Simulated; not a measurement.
## CsCdCl3 (Pm-3m): the host for defect calculations

Before any defect goes in: CsCdCl3 (Pm-3m) at rest, and how it screens a charge.

Method: plane-wave PAW DFT, PBEsol; relaxation of the host's cell and atoms, in the first sound run; inputs show where later runs differ.

## 1. Starting point

It takes space group Pm-3m (No. 221, cubic). The conventional cell has a = 5.264 Å, b = 5.264 Å, c = 5.264 Å, α = 90.00°, β = 90.00°, γ = 90.00°. Cs has 12 Cl at 3.72 Å nearest. Nearest to Cd lie 6 Cl at 2.63 Å. Cl has 2 Cd at 2.63 Å and 4 Cs at 3.72 Å nearest. Farther neighbours and most contacts between anions are not listed.

## 2. Host cell relaxation

Lattice and positions are set free, within the symmetry that the program keeps.

File cell/input.yaml:

```yaml
crystal:
  lattice:
    - [5.2644017, 0.0, 0.0]
    - [0.0, 5.2644017, 0.0]
    - [0.0, 0.0, 5.2644017]
  atoms:
    - { symbol: Cs, position: [0.0, 0.0, 0.0] }
    - { symbol: Cd, position: [0.5, 0.5, 0.5] }
    - { symbol: Cl, position: [0.0, 0.5, 0.5] }
    - { symbol: Cl, position: [0.5, 0.5, 0.0] }
    - { symbol: Cl, position: [0.5, 0.0, 0.5] }
basis:
  ecutwfc: 420
  xc_grid: 2
hamiltonian:
  xc: pbesol
kpoints:
  mp_grid: { grid: [5, 5, 5] }
scf:
  occupations: { method: fixed }
  max_iter: 100
relax:
  f_tol: 0.005
  max_steps: 60
  cell: {}
output:
  forces: true
  stress: true
checkpoint:
  write: "../cell.run"
  compress: false
  write_wavefunctions: false
  write_every: 100000
```

The run is started by

```sh
dft run input.yaml --threads 32 --pin off --max-ram 131891MiB --backend cpu --events-out ev --progress --plain --runs-dir out
```

Numbers of over 12 decimals in the logs are rounded to 6 here.

What it wrote:

```text
[... repeated set-up lines and file paths are left out, and long positions are rounded to six places ...]
Engine: dft, aarch64-unknown-linux-gnu
Pseudopotentials: kind: paw
Pseudopotential: Cs, paw, valence charge 9, recommended cutoff 420 eV (normal), Cs.paw
Pseudopotential: Cd, paw, valence charge 20, recommended cutoff 420 eV (normal), Cd.paw
Pseudopotential: Cl, paw, valence charge 7, recommended cutoff 420 eV (normal), Cl.paw
Functional definition: PBEsol
  exchange = pbesol_x
  correlation = pbesol_c
Crystal: 5 atoms, lattice volume = 145.897 Å³
Basis set: ecut = 420 eV, 2897 PW (Γ), exchange–correlation on 72×72×72 points (8 copies of the dense FFT grid, shifted against one another)
Bands: 30, of which v1, the nominal top of the filled ones, is band 25 counted from 1 (24 counted from 0)
Symmetry: 48 space group operations
Space group: Pm-3m (ITA 221), of the structure as read, at distance tolerance 5.3e-5 Å
k-points: 10 of 125
Non-local potential: Cs, projectors of the file, l = 0: 3, l = 1: 2, l = 2: 2, l = 3: 2
Non-local potential: Cd, projectors of the file, l = 0: 3, l = 1: 2, l = 2: 2, l = 3: 1
Non-local potential: Cl, projectors of the file, l = 0: 2, l = 1: 2, l = 2: 2
PAW form: soft (Blöchl's): semilocal exchange-correlation on the pseudo side does not see the compensation charge
PAW frozen core: Cs, regenerated for the run's functional, and the local potential with it (the file was generated under x = pbe(κ = 0.804, μ = 0.219515), c = pbe(β = 0.066725))
PAW frozen core: Cd, regenerated for the run's functional, and the local potential with it (the file was generated under x = pbe(κ = 0.804, μ = 0.219515), c = pbe(β = 0.066725))
PAW frozen core: Cl, regenerated for the run's functional, and the local potential with it (the file was generated under x = pbe(κ = 0.804, μ = 0.219515), c = pbe(β = 0.066725))
PAW one-centre angular grid: Cs, 194 points (default); XC on 64 Gauss nodes
PAW one-centre angular grid: Cd, 590 points (default); XC on 64 Gauss nodes
PAW one-centre angular grid: Cl, 110 points (default); XC on 64 Gauss nodes
Initial density: superposition of atomic densities (neutral atoms: chi_scale 0, normalization atom), corrected by the library's trained network
Initial wavefunctions: pseudopotential atomic-orbital guess
Functional: x = pbesol(κ = 0.804, μ = 0.123457), c = pbesol(β = 0.046)
SCF iter   1: F=—  HF=-16959.725576 eV  |Δ(HF+E_count)|=         —  Δρ=4.33e-3  dr2=3.53e-2  Hψ=1106
preconditioner: auto → Resta (q_TF=auto, 2.282 Å⁻¹)  ε∞=3.6  [insulator: Δε(μ)=1.679 eV  Ē_g=12.474 eV  n_scr=26 (ndim 8)  ℏωp=19.9 eV  f_vac=0.045  ε∞_Penn≈3.6]
SCF iter   2: F=—  HF=-16959.715847 eV  |Δ(HF+E_count)|=   9.73e-3  Δρ=1.63e-3  dr2=5.05e-3  Hψ=594
SCF iter   3: F=—  HF=-16959.714836 eV  |Δ(HF+E_count)|=   1.01e-3  Δρ=4.33e-4  dr2=1.93e-4  Hψ=452
automatic band count: iteration 3 solves 29 bands in place of 30: the levels show a gap, and the empty bands left out lie too high to hold charge; the band table lists the bands solved (type scf.n_extra_bands for more)
SCF iter   4: F=—  HF=-16959.714945 eV  |Δ(HF+E_count)|=   1.09e-4  Δρ=1.42e-4  dr2=2.83e-5  Hψ=492
SCF iter   5: F=—  HF=-16959.715003 eV  |Δ(HF+E_count)|=   5.80e-5  Δρ=3.13e-5  dr2=1.65e-6  Hψ=530
SCF iter   6: F=—  HF=-16959.715007 eV  |Δ(HF+E_count)|=   3.07e-6  Δρ=9.27e-6  dr2=1.69e-7  Hψ=490
SCF iter   7: F=-16959.715007 eV  HF=-16959.715007 eV  |Δ(HF+E_count)|=   1.14e-7  Δρ=2.32e-6  dr2=1.36e-8  Hψ=1040
SCF 1 converged in 7 iterations: F = -16959.715007 eV  dr2 = 1.36e-8
  greatest PAW one-centre occupation: 1.000 electrons in one spin orbital (limit 2), on the Cd atom at site 1 (counted from 0), in its partial waves of l = 0
relax step   1: F+E_penalty+E_count = -16959.71500665 eV  Δ(F+E_penalty+E_count) = +0.000e0 eV  max|allowed force component| = 3.056e-29 eV/Å  Δτ_max = 0.0000 Å  P = -1.144 GPa  Ω = 145.897 Å³  (7 SCF iters, dr2 threshold 1.00e-7 eV, accepted)
[... the SCF cycles and remarks between the steps are left out from here to the last step ...]
relax step   2: F+E_penalty+E_count = -16959.73297812 eV  Δ(F+E_penalty+E_count) = -1.797e-2 eV  max|allowed force component| = 4.682e-29 eV/Å  Δτ_max = 0.0000 Å  P = -0.268 GPa  Ω = 141.938 Å³  energy of the carried Pulay correction = +2.206e-4 eV  (5 SCF iters, dr2 threshold 5.00e-7 eV, accepted)
relax step   3: F+E_penalty+E_count = -16959.73395781 eV  Δ(F+E_penalty+E_count) = -9.797e-4 eV  max|allowed force component| = 2.071e-29 eV/Å  Δτ_max = 0.0000 Å  P = +0.020 GPa  Ω = 140.771 Å³  energy of the carried Pulay correction = +2.868e-4 eV  (5 SCF iters, dr2 threshold 1.79e-7 eV, accepted)
Initial wavefunctions: pseudopotential atomic-orbital guess (no wavefunctions were taken with the density)
iter 1 solved again at ethr=1.50e-7 eV; its pass at ethr=3.10e-3 eV (dr2=7.50e-5 eV) is discarded
SCF iter   1: F=—  HF=-16959.733612 eV  |Δ(HF+E_count)|=         —  Δρ=3.93e-5  dr2=4.11e-7  Hψ=1964
SCF iter   2: F=—  HF=-16959.733667 eV  |Δ(HF+E_count)|=   5.43e-5  Δρ=1.74e-5  dr2=1.00e-7  Hψ=540
SCF iter   3: F=—  HF=-16959.733667 eV  |Δ(HF+E_count)|=   4.03e-8  Δρ=5.27e-6  dr2=9.03e-9  Hψ=371
SCF iter   4: F=—  HF=-16959.733667 eV  |Δ(HF+E_count)|=   3.86e-9  Δρ=4.33e-7  dr2=3.32e-10  Hψ=537
SCF iter   5: F=-16959.733667 eV  HF=-16959.733667 eV  |Δ(HF+E_count)|=  1.09e-10  Δρ=1.06e-7  dr2=3.92e-11  Hψ=1055
SCF 4 converged in 5 iterations: F = -16959.733667 eV  dr2 = 3.92e-11
relax step   4: F+E_penalty+E_count = -16959.73366682 eV  Δ(F+E_penalty+E_count) = +2.910e-4 eV  max|allowed force component| = 6.258e-30 eV/Å  Δτ_max = 0.0000 Å  P = +0.020 GPa  Ω = 140.771 Å³  stress off target by 2.04e-2 GPa  SCF on the basis re-selected at this cell (its energy is not comparable with the rows above)  (5 SCF iters)
basis re-selected at this cell: Δ(F+E_penalty+E_count) = +2.910e-4 eV, ΔP = +0.001 GPa vs the last step (what re-selecting the basis moved, of the pressure what is left beyond the Pulay correction that the steps carried, after the strain that the cell walked [...]
SCF converged after 5 iterations
Free energy (F): -16959.733667 eV
Harris-Foulkes:  -16959.733667 eV  (|F-HF|=7.28e-12)
Internal energy: -16959.733667 eV  (E = F + TS)
E sigma→0 (E₀):  -16959.733667 eV
Fermi energy:    3.695091 eV
--- Per-component energies (eV) ---
  E_band       = -621.212553
  E_kinetic    = 1130.248099
  E_local      = -5634.803462  (includes V_loc(G=0)·N_el)
  E_nonlocal   = 156.675647
  E_hartree    = 2496.938166
  E_xc         = -665.884500
  E_vxc        = -711.080184  (∫ρ·V_xc dr)
  E_paw        = -10924.613263  (= ΣΔE_a)
  E_vpaw       = -556.129473  (= ΣTr[D̂ρ^β])
  E_aug_tail   = 0.000289  (compensation charges beyond the density's cutoff)
  E_ewald      = -3519.016061
  E_core_change = 0.721416  (= ΣΔE_core)
  E_smearing   = -0.000000  (= −TS)
  E_closure    = 0.000000  (closes the sum)
  Σ components = -16959.733667   (vs F -16959.733667, Δ=0.00e0)
--- Forces (eV/Å), atoms counted from 1 ---
  atom   1  Cs    -0.00000000     0.00000000     0.00000000
  atom   2  Cd     0.00000000     0.00000000    -0.00000000
  atom   3  Cl    -0.00000000    -0.00000000    -0.00000000
  atom   4  Cl    -0.00000000    -0.00000000    -0.00000000
  atom   5  Cl     0.00000000    -0.00000000     0.00000000
  max |Σ_I F_I| component: 1.08e-29 eV/Å
--- Stress (GPa, compression-positive) ---
        0.020366      -0.000000       0.000000
       -0.000000       0.020366       0.000000
        0.000000       0.000000       0.020366
  P = ⅓ Tr σ = 0.0204 GPa (0.204 kbar)
--- Relaxed structure (3 steps of the walk, 3 accepted, 1 SCFs on fresh bases) ---
  F+E_penalty+E_count = -16959.73366682 eV   max|allowed force component| = 6.258e-30 eV/Å   (the final SCF, on the basis selected at the relaxed cell)
  cell:  # Å, volume = 140.7712 Å³
    - [5.202012, 0, 0]
    - [0, 5.202012, 0.0]
    - [0, 0.0, 5.202012]
  atoms:
    - { symbol: Cs, position: [0, 0, 0] }
    - { symbol: Cd, position: [0.5, 0.5, 0.5] }
    - { symbol: Cl, position: [0, 0.5, 0.5] }
    - { symbol: Cl, position: [0.5, 0.5, 0] }
    - { symbol: Cl, position: [0.5, 0, 0.5] }
```

It took 1.1 s on 32 threads of Arm Neoverse V2, shared host; peak memory 0.32 GiB.

The steps of the relaxation:

```tsv
step	energy less that of the first step (eV)	largest force component (eV/Å)	pressure (GPa)	volume (Å³)
1	0.0000	0.0000	-1.14	145.90
2	-0.0180	0.0000	-0.27	141.94
3	-0.0190	0.0000	0.02	140.77
4*	-0.0187	0.0000	0.02	140.77
```

Relaxation steps marked * repeat the geometry before them on a plane-wave basis chosen anew for their cell, so energy and pressure can jump there.

Forces are held to the 48 operations that the run works with; a distortion that breaks them can't arise in this run.

```tsv
conventional cell, symmetrised	before	after	change
a (Å)	5.264	5.202	-1.2 %
b (Å)	5.264	5.202	-1.2 %
c (Å)	5.264	5.202	-1.2 %
volume (Å³/atom)	29.18	28.15	-3.5 %
```

Numbers from this step:

* pressure: 0.02037 GPa

The relaxation ends with a pressure of 0.02 GPa.

## 3. Dielectric tensors of the host

The response to a uniform electric field gives the electronic dielectric tensor.

This step: plane-wave PAW DFPT, PBEsol; dielectric tensors, Born charges and zone-centre modes of the host.

File eps/input.yaml:

```yaml
crystal:
  lattice:
    - [5.202011603, 0.0, 0.0]
    - [0.0, 5.202011603, 0.0]
    - [0.0, 0.0, 5.202011603]
  atoms:
    - { symbol: Cs, position: [0.0, 0.0, 0.0] }
    - { symbol: Cd, position: [0.5, 0.5, 0.5] }
    - { symbol: Cl, position: [0.0, 0.5, 0.5] }
    - { symbol: Cl, position: [0.5, 0.5, 0.0] }
    - { symbol: Cl, position: [0.5, 0.0, 0.5] }
basis:
  ecutwfc: 420
hamiltonian:
  xc: pbesol
kpoints:
  mp_grid: { grid: [5, 5, 5] }
scf:
  occupations: { method: fixed }
  max_iter: 100
phonons:
  method: dfpt
  dielectric: true
  rigid_motions: translations
```

What it wrote:

```text
[...]
Crystal: 5 atoms, lattice volume = 140.771 Å³
Basis set: ecut = 420 eV, 2777 PW (Γ), exchange–correlation on 72×72×72 points (8 copies of the dense FFT grid, shifted against one another)
Bands: 30, of which v1, the nominal top of the filled ones, is band 25 counted from 1 (24 counted from 0)
Symmetry: 48 space group operations
k-points: 39 of 125 (irreducible under 2 space group operations, time reversal used)
[...]
SCF iter   1: F=—  HF=-16959.744122 eV  |Δ(HF+E_count)|=         —  Δρ=4.45e-3  dr2=3.53e-2  Hψ=4336
[...]
SCF iter   9: F=-16959.733667 eV  HF=-16959.733667 eV  |Δ(HF+E_count)|=  1.78e-10  Δρ=8.81e-8  dr2=1.10e-11  Hψ=7562
SCF 1 converged in 9 iterations: F = -16959.733667 eV  dr2 = 1.10e-11
[...]
NSCF: frozen V_eff on 7 k-points
DFPT response loops at Γ: preconditioner auto → Resta (q_TF=auto, 2.296 Å⁻¹)  ε∞=5.7 (no band partly filled); β = 1.00, the filter's whole step (`scf.mixing.beta` (0.50) is not read by the response loops at its default; [...]
── the response to a field inside a basis, on 6×6×6 k-points: an SCF that follows is theirs, and a resumed run solves both again ──
Bands: 26, of which v1, the nominal top of the filled ones, is band 25 counted from 1 (24 counted from 0)
k-points: 10 of 216
[...]
Eigensolver: Dense (10 Hₖ)
SCF iter   1: F=—  HF=-16959.709610 eV  |Δ(HF+E_count)|=         —  Δρ=1.97e-4  dr2=9.86e-6
[...]
SCF iter   4: F=-16959.709619 eV  HF=-16959.709619 eV  |Δ(HF+E_count)|=   7.96e-9  Δρ=2.77e-6  dr2=1.37e-8
SCF 1 converged in 4 iterations: F = -16959.709619 eV  dr2 = 1.37e-8
[...]
WARN: field response: ε∞ stands inside a basis, on 6×6×6 points; [...]
SCF converged after 9 iterations
Free energy (F): -16959.733667 eV
[...]
Internal energy: -16959.733667 eV  (E = F + TS)
E sigma→0 (E₀):  -16959.733667 eV
Fermi energy:    3.695088 eV
[...]
--- Band table (eV; the first three rows and the last of 39) ---
[...]
--- Phonons (Γ-DFPT): 4 representative perturbations + reference, on 39 of 125 k-points (Σ response iterations 13) ---
  k mesh reduced under 2 symmetry operations, with k and −k counted as one. Each operation leaves every solved perturbation unchanged. A smaller set is not considered because the run solves the response to a homogeneous field
  ASR residual: 9.397e-5 → 0.000e0 eV/Å²; symmetrization residual: 1.623e-5 eV/Å²
  ASR residual per site (eV/Å²): 5.17e-5 1.92e-5 9.40e-5 9.40e-5 9.40e-5
  Γ frequencies (cm⁻¹): 0.00 0.00 0.00 48.44 48.44 48.44 74.70 74.70 74.70 75.53 75.53 75.53 232.53 232.53 232.53
  ε∞ (high-frequency dielectric tensor):
        3.585338    -0.000000     0.000000
       -0.000000     3.585338     0.000000
        0.000000     0.000000     3.585338
  ε⁰ (static dielectric tensor: ions relaxed, cell fixed):
       12.176772     0.000000     0.000000
        0.000000    12.176772     0.000000
        0.000000     0.000000    12.176772
  ε⁰ − ε∞ (ionic part):
        8.591434     0.000000     0.000000
        0.000000     8.591434     0.000000
        0.000000     0.000000     8.591434
  softest optical mode at Γ: 48.44 cm⁻¹; the repairs (sum rule, projections) moved no ω² at Γ by more than (1.61 cm⁻¹)²
  Born effective charges Z* (e; rows j = field, columns β = displacement):
    site 0:
         1.35261    0.00000    0.00000
         0.00000    1.35261    0.00000
         0.00000    0.00000    1.35261
    site 1:
         2.73111   -0.00000    0.00000
         0.00000    2.73111    0.00000
         0.00000    0.00000    2.73111
    site 2:
        -2.26639   -0.00000    0.00000
        -0.00000   -0.90866    0.00000
         0.00000    0.00000   -0.90866
    site 3:
        -0.90866    0.00000    0.00000
        -0.00000   -0.90866    0.00000
         0.00000    0.00000   -2.26639
    site 4:
        -0.90866    0.00000   -0.00000
         0.00000   -2.26639    0.00000
        -0.00000    0.00000   -0.90866
  Z* charge neutrality: 1.125e-3 e pre-enforcement
  solved inside a basis spanned on kpoints, on 6×6×6 k-points, its susceptibility summed on 10×10×10: ε∞ is read to err by 9.9e-3, Z* by 2.3e-2 e (field_mesh: kpoints solves on kpoints); Z* is corrected for what the basis lacks
  optical modes at Γ without the LO–TO term, one row a degenerate level:
      ω (cm⁻¹)  modes    IR ((D/Å)²/amu)
         48.44      3             0.0190
         74.70      3             0.0000
         75.53      3             8.5833
        232.53      3            10.1954
  optical modes at Γ + LO–TO along q̂ = [1.0000, 0.0000, 0.0000]:
      ω (cm⁻¹)  modes    IR ((D/Å)²/amu)
         48.44      2             0.0127
         48.50      1             0.0003
         74.70      3             0.0000
         75.53      2             5.7222
        120.77      1             1.4543
        232.53      2             6.7970
        267.70      1             4.8113
  optical modes at Γ + LO–TO along q̂ = [0.0000, 1.0000, 0.0000]:
      ω (cm⁻¹)  modes    IR ((D/Å)²/amu)
         48.44      2             0.0127
         48.50      1             0.0003
         74.70      3             0.0000
         75.53      2             5.7222
        120.77      1             1.4543
        232.53      2             6.7970
        267.70      1             4.8113
  optical modes at Γ + LO–TO along q̂ = [0.0000, 0.0000, 1.0000]:
      ω (cm⁻¹)  modes    IR ((D/Å)²/amu)
         48.44      2             0.0127
         48.50      1             0.0003
         74.70      3             0.0000
         75.53      2             5.7222
        120.77      1             1.4543
        232.53      2             6.7970
        267.70      1             4.8113
```

Elapsed: 9.5 s, on 32 threads; peak memory 1.2 GiB; 3 min of CPU time.

Reading the cycles: dr2 is the Hartree energy of the density residual (eV), the measure of convergence; HF is the Harris–Foulkes estimate of the energy, which meets the free energy F at convergence.

Electronic dielectric tensor:

```
3.59 0.00 0.00
0.00 3.59 0.00
0.00 0.00 3.59
```

Static dielectric tensor:

```
12.18  0.00  0.00
 0.00 12.18  0.00
 0.00  0.00 12.18
```

The electronic dielectric tensor is isotropic, 3.59. The static dielectric tensor is isotropic, 12.18.

(Continued in part 2 of 2.)

[Logs are printed without paths, hosts, clocks, repeated set-up lines and the standing remarks that a program may print on its own settings, such as how far it seeks lower states.]

[Hosts, paths, dates, database ids (printed as entryN), source tags and the programs' standing remarks are cut or masked in the printed files.]

[Runs of the host that timed out are not shown.]

[For some hosts the program warned that the k-mesh of the response run may be too coarse for force constants and the static dielectric constant; such warnings are not always shown.]
